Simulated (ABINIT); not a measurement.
Two runs on Diamond (Fd-3m, 2 atoms a cell).

```
C
1.0
     0.00000    1.78337    1.78337
     1.78337    0.00000    1.78337
     1.78337    1.78337    0.00000
C
2
Direct
  0.00000 0.00000 0.00000
  0.25000 0.25000 0.25000
```

The cell and positions come from the Crystallography Open Database and are kept as given unless a step says otherwise.

The first (ABINIT, G0W0 on LDA, norm-conserving files, 6×6×6 mesh, 39 bands, screening to 149.7 eV, Godby-Needs plasmon pole) moved the gap on the mesh from 4.16 eV to 5.60 eV.

**Question.** What gap does the second give (ABINIT, G0W0 on LDA, norm-conserving files, 6×6×6 mesh, 137 bands, screening to 359.2 eV, Godby-Needs plasmon pole)?

5.70 eV, that is +0.11 eV from the first. More bands and a higher cutoff deepen the correlation part, unequally for the two edges.

The 6×6×6 mesh is coarse for this cell, which bears on the long-range parts of exchange and screening.

Measured cost of this study's runs, whether or not they are used above (ABINIT, LDA, C, 2 atoms, cutoff 37 Ha), all on 4 MPI ranks of Arm Neoverse V1, shared host:

| run | k-mesh | bands | screening cutoff | frequencies | wall time |
| --- | --- | --- | --- | --- | --- |
| SCF | 10×10×10 | – | – | – | 3.6 s |
| states at fixed density | 6×6×6 | 299 | – | – | 5 s |
| screening | 6×6×6 | 39 | 5.5 Ha | plasmon pole | 5.8 s |
| G0W0 self-energy | 6×6×6 | 39 | 5.5 Ha | plasmon pole | 2.9 s |
| screening | 6×6×6 | 137 | 13.2 Ha | plasmon pole | 56 s |
| G0W0 self-energy | 6×6×6 | 137 | 13.2 Ha | plasmon pole | 30 s |

Each time is that of one step. Some steps read the files of earlier runs, which need not all be listed here.

[Paths, hosts, dates, memory and timing lines, banners, echoed tables and standing remarks are left out of the program output.]

[Logs are printed without paths, hosts, clocks, repeated set-up lines and the standing remarks that a program may print on its own settings, such as how far it seeks lower states.]

[Runs of the session that timed out or met a known fault of the program may be left out.]

[Hosts, paths, dates, database ids (printed as entryN), source tags and the programs' standing remarks are cut or masked in the printed files.]

[G0W0 gaps are taken among the corrected bands and points alone; a level outside them can change the order at an edge.]

[Where the unnamed code stands beside ABINIT at settings called matched, ABINIT's density can come from a denser mesh and the files from another edition; pairs whose starting gaps differed by over 0.03 eV were left out, so agreement reads better than it is.]
